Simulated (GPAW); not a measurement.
## O K-edge XANES of Li2O (Fm-3m)

Aim: the dependence of the O K near-edge features of Li2O (Fm-3m) on volume.

Main program and level: GPAW 26.7.0; X-ray absorption from dipole matrix elements to empty bands, plane-wave PAW LDA.

### 1. Set-up

The structure is cubic, space group Fm-3m (No. 225). Conventional cell: a = 4.610 Å, b = 4.610 Å, c = 4.610 Å, α = 90.00°, β = 90.00°, γ = 90.00°. Nearest to O lie 8 Li at 2.00 Å. Nearest to Li lie 4 O at 2.00 Å. Farther neighbours and most contacts between anions are not listed.

### 2. The field without a hole

The ground state comes first: it tells whether the system has a gap, which decides how the excited electron is treated.

The input, scf.py:

```python
import numpy as np
from ase import Atoms
from ase.parallel import parprint, paropen
from gpaw import GPAW, PW, FermiDirac, Mixer, MixerDif, setup_paths
from gpaw.test import gen
setup_paths.insert(0, '.')
gen('O', name='nch1s', xcname='LDA', corehole=(1, 0, 0), write_xml=True)
from gpaw.mpi import world
world.barrier()

atoms = Atoms('OLi2',
    cell=[[0, 2.305, 2.305],
     [2.305, 0, 2.305],
     [2.305, 2.305, 0]],
    scaled_positions=[[0, 0, 0],
     [0.75, 0.75, 0.75],
     [0.25, 0.25, 0.25]],
    pbc=True)
atoms.calc = calc = GPAW(legacy_gpaw=True, mode=PW(500, force_complex_dtype=True), xc='LDA', setups={0: 'nch1s'},
    kpts={'size': (9, 9, 9), 'gamma': True}, occupations=FermiDirac(0.05),
    charge=0, mixer=Mixer(0.1, 5, 50), maxiter=150,
    convergence={'density': 0.0001, 'eigenstates': 1e-6}, txt='scf.txt')
energy = atoms.get_potential_energy() + calc.get_reference_energy()
ef = calc.get_fermi_level()
out = dict(energy=energy, fermi=ef, forces=atoms.get_forces().tolist())
parprint(f'all-electron energy {energy:.4f} eV, Fermi level {ef:.4f} eV')
ev = np.array([[calc.get_eigenvalues(k, s) for k in range(len(calc.get_ibz_k_points()))] for s in range(calc.get_number_of_spins())])
out['homo'], out['lumo'], out['counts'] = ev[ev < ef].max(), ev[ev > ef].min(), sorted(set((ev < ef).sum((0, 2)).tolist()))
out['filled'] = (ev[:, 0] < ef).sum(1).tolist()
import json
with paropen('out.json', 'w') as f:
    json.dump(out, f)
```

Launch:

```
$ OMP_NUM_THREADS=1 mpirun -n 4 gpaw python scf.py
```

Numbers of over 12 decimals in the logs are rounded to 6 here.

Log:

```text
Input parameters:
  convergence: {density: 0.0001,
                eigenstates: 1e-06}
  kpts: {gamma: True,
         size: (9, 9, 9)}
  maxiter: 150
  mixer: {backend: pulay,
          beta: 0.1,
          method: separate,
          nmaxold: 5,
          weight: 50}
  mode: {ecut: 500.0,
         force_complex_dtype: True,
         name: pw}
  occupations: {fixmagmom: False,
                name: fermi-dirac,
                width: 0.05}
  setups: {0: nch1s}

Initialize ...

[... PAW data sets ...]

Reference energy: -2427.125660  # eV

Spin-paired calculation

[... convergence settings ...]
Symmetries present (total): 48
  [... symmetry matrices ...]

729 k-points: 9 x 9 x 9 Monkhorst-Pack grid
35 k-points in the irreducible part of the Brillouin zone
       k-points in crystal coordinates                weights
   0:     0.00000000    0.00000000    0.00000000          1/729
   1:     0.11111111    0.11111111    0.00000000          6/729
   2:     0.11111111    0.11111111    0.11111111          8/729
   3:     0.22222222    0.11111111    0.11111111         12/729
   4:     0.22222222    0.22222222    0.00000000          6/729
   5:     0.22222222    0.22222222    0.11111111         24/729
   6:     0.22222222    0.22222222    0.22222222          8/729
   7:     0.33333333    0.22222222    0.11111111         24/729
   8:     0.33333333    0.22222222    0.22222222         24/729
   9:     0.33333333    0.33333333   -0.33333333         12/729
          ...
  34:     0.44444444    0.44444444    0.44444444          8/729

Wave functions: Plane wave expansion
  Cutoff energy: 500.000 eV
  Number of coefficients (min, max): 609, 634
  Pulay-stress correction: 0.000000 eV/Ang^3 (de/decut=0.000000)
  Using FFTW library
  Wavefunction extrapolation:
    Improved wavefunction reuse through dual PAW basis

Occupation numbers: Fermi-Dirac:
  width: 0.0500  # eV

Eigensolver
   Davidson(niter=2)

Densities:
  Coarse grid: 18*18*18 grid
  Fine grid: 36*36*36 grid
  Total Charge: 0.000000

Density mixing:
  Method: separate
  Backend: pulay
  Linear mixing parameter: 0.1
  old densities: 5
  Width of damping distribution: 1.1
  Damping of long wavelength oscillations: 50

[... Hamiltonian set-up ...]
Number of atoms: 3
Number of atomic orbitals: 12
Number of bands in calculation: 9
Number of valence electrons: 8
Bands to converge: occupied

... initialized

Initializing position-dependent things.

Density initialized from atomic densities
Creating initial wave functions:
  9 bands from LCAO basis set

                  Li

           Li

       O

Atomic positions and initial magnetic moments

Positions:
   0 O      0.000000    0.000000    0.000000    ( 0.0000,  0.0000,  0.0000)
   1 Li     3.457500    3.457500    3.457500    ( 0.0000,  0.0000,  0.0000)
   2 Li     1.152500    1.152500    1.152500    ( 0.0000,  0.0000,  0.0000)

Unit cell:
           periodic     x           y           z      points  spacing
  1. axis:    yes    0.000000    2.305000    2.305000    18     0.1479
  2. axis:    yes    2.305000    0.000000    2.305000    18     0.1479
  3. axis:    yes    2.305000    2.305000    0.000000    18     0.1479

  Lengths:   3.259762   3.259762   3.259762
  Angles:   60.000000  60.000000  60.000000

Effective grid spacing dv^(1/3) = 0.1613

iter:   1   -15.981995
iter:   2   -15.650553   -2.04  -0.79
iter:   3   -15.349338   -1.97  -0.89
iter:   4   -15.309222   -3.02  -1.11
iter:   5   -15.310209   -3.40  -1.70
iter:   6   -15.309244c  -3.74  -2.14
iter:   7   -15.308925c  -4.91  -2.56
iter:   8   -15.308925c  -7.01c -3.92
iter:   9   -15.308925c  -7.58c -4.11c

Converged after 9 iterations.

Dipole moment: (0.000000, -0.000000, -0.000000) |e|*Ang

Energy contributions relative to reference atoms: (reference = -2427.125660)

Kinetic:        +14.409581
Potential:      -12.439169
External:        +0.000000
XC:             -17.300482
Entropy (-ST):   -0.000000
Local:           +0.021144
SIC:             +0.000000
--------------------------
Free energy:    -15.308925
Extrapolated:   -15.308925

Showing only first 2 kpts
 Kpt  Band  Eigenvalues  Occupancy
  0     2      1.03277    2.00000
  0     3      1.03279    2.00000
  0     4      6.26234    0.00000
  0     5     12.63552    0.00000

  1     2      0.83757    2.00000
  1     3      0.83759    2.00000
  1     4      6.64764    0.00000
  1     5     12.76791    0.00000

Fermi level: 2.44277

Gap: 4.898 eV
Transition (v -> c):
  (s=0, k=0, n=3, [0.00, 0.00, 0.00]) -> (s=0, k=30, n=4, [0.44, 0.44, 0.00])
Direct/indirect transitions are different
Direct gap: 5.230 eV
Transition at: (s=0, k=0, n=3, [0.00, 0.00, 0.00])

Forces in eV/Ang:
  0 O     0.00000   -0.00000   -0.00000
  1 Li   -0.00000    0.00000   -0.00000
  2 Li    0.00000    0.00000   -0.00000
Scalar-relativistic atomic LDA calculation for O (Oxygen, Z=8)
Core hole in 1s state (1s occupation: 2.0)
300 radial gridpoints.
|------------------------------------------------|
|------------------------------------------------|
[... the atom generator's iteration count ...]

Energy contributions:
-------------------------
Kinetic:      +74.266897
XC:            -7.772280
Potential:   -141.018865
-------------------------
Total:        -74.524248

state      eigenvalue         ekin         rmax
-----------------------------------------------
1s^2.0 :   -18.772897    28.821965        0.130
2s^2.0 :    -0.872866     3.204810        0.874
2p^4.0 :    -0.337925     2.553337        0.813
-----------------------------------------------
(units: Bohr and Hartree)

Generating PAW setup
Kinetic energy of the core from tauc = 57.689706
Cutoffs:
rc(s)=1.300
rc(p)=1.130
rc(d)=1.170
rc(vbar)=1.300
rc(comp)=1.260
rc(nct)=1.300

Kinetic energy of the core states: 57.643930
Charge: 0.0
Core electrons: 2.0
Valence electrons: 6.0
Pseudo-core charge: 0.000776
Shape function alpha=6.299
Pseudo-electron charge 5.666261
state    eigenvalue         norm
--------------------------------
2s(2) :    -0.872866     1.079797
*s    :     0.127134
2p(4) :    -0.337925     0.876472
*p    :     0.662075
*d    :     0.000000
--------------------------------

Diagonalizing with gridspacing h=0.050

state   all-electron     PAW
-------------------------------
2s:      -0.872866    -0.873954
2p:      -0.337925    -0.341740
*d:                    0.050276
*f:                    0.077289
-------------------------------
all-electron energy -2442.4346 eV, Fermi level 2.4428 eV
```

The job ended after 3.2 s (4 MPI ranks of Arm Neoverse V2, shared host; peak memory 0.16 GiB).

The mesh shows a gap of 4.90 eV, so the hole is first treated in a charged cell, without the excited electron.

### 3. Supercell without a hole, the energy reference

The photon energy needs a difference of total energies, so the cell and mesh of the coming hole run are first run without a hole.

Changes to scf.py since step 2:

```diff
@@ -10,12 +10,27 @@
 
-atoms = Atoms('OLi2',
-    cell=[[0, 2.305, 2.305],
-     [2.305, 0, 2.305],
-     [2.305, 2.305, 0]],
+atoms = Atoms('O6Li12',
+    cell=[[-2.305, -2.305, -4.61],
+     [-2.305, -2.305, 4.61],
+     [-2.305, 4.61, 2.305]],
     scaled_positions=[[0, 0, 0],
-     [0.75, 0.75, 0.75],
-     [0.25, 0.25, 0.25]],
+     [0.66666667, 0, 0.33333333],
+     [0.5, 0.5, 0],
+     [0.33333333, 0, 0.66666667],
+     [0.16666667, 0.5, 0.33333333],
+     [0.83333333, 0.5, 0.66666667],
+     [0.875, 0.625, 0],
+     [0.54166667, 0.625, 0.33333333],
+     [0.375, 0.125, 0],
+     [0.20833333, 0.625, 0.66666667],
+     [0.04166667, 0.125, 0.33333333],
+     [0.70833333, 0.125, 0.66666667],
+     [0.625, 0.875, 0],
+     [0.29166667, 0.875, 0.33333333],
+     [0.125, 0.375, 0],
+     [0.95833333, 0.875, 0.66666667],
+     [0.79166667, 0.375, 0.33333333],
+     [0.45833333, 0.375, 0.66666667]],
     pbc=True)
 atoms.calc = calc = GPAW(legacy_gpaw=True, mode=PW(500, force_complex_dtype=True), xc='LDA', setups={0: 'nch1s'},
-    kpts={'size': (9, 9, 9), 'gamma': True}, occupations=FermiDirac(0.05),
+    kpts={'size': (4, 3, 4), 'gamma': True}, occupations=FermiDirac(0.02),
     charge=0, mixer=Mixer(0.1, 5, 50), maxiter=150,
```

Log:

```text
Input parameters:
  convergence: {density: 0.0001,
                eigenstates: 1e-06}
  kpts: {gamma: True,
         size: (4, 3, 4)}
  maxiter: 150
  mixer: {backend: pulay,
          beta: 0.1,
          method: separate,
          nmaxold: 5,
          weight: 50}
  mode: {ecut: 500.0,
         force_complex_dtype: True,
         name: pw}
  occupations: {fixmagmom: False,
                name: fermi-dirac,
[...]
--------------------------------
2s(2) :    -0.872866     1.079797
*s    :     0.127134
2p(4) :    -0.337925     0.876472
*p    :     0.662075
*d    :     0.000000
--------------------------------

Diagonalizing with gridspacing h=0.050

state   all-electron     PAW
-------------------------------
2s:      -0.872866    -0.873954
2p:      -0.337925    -0.341740
*d:                    0.050276
*f:                    0.077289
-------------------------------
all-electron energy -14654.5934 eV, Fermi level 2.4004 eV
[key lines of the parts left out:]
Converged after 14 iterations.
Dipole moment: (-0.000000, -0.000000, 0.000000) |e|*Ang
Free energy:    -91.839443
Fermi level: 2.40043
```

Wall time 16 s (4 MPI ranks); peak memory 0.27 GiB; 62 s of CPU time.

Reference energy: -14654.593 eV with the cores included.

(Continued in part 2 of 4.)

[Banner, clock and machine lines of the logs are left out without a mark of their own.]

[Logs are printed without paths, hosts, clocks, repeated set-up lines and the standing remarks that a program may print on its own settings, such as how far it seeks lower states.]

[Hosts, paths, dates, database ids (printed as entryN), source tags and the programs' standing remarks are cut or masked in the printed files.]

[Lists of maxima count a maximum above −3 eV only where it reaches 4 % of the highest in the window and stands out from its surroundings by 2 % of it (1.5 % where it reaches 55 %); shoulders and weaker maxima are passed over, and of the rest the first, up to two pre-edge ones and the few strongest are named.]
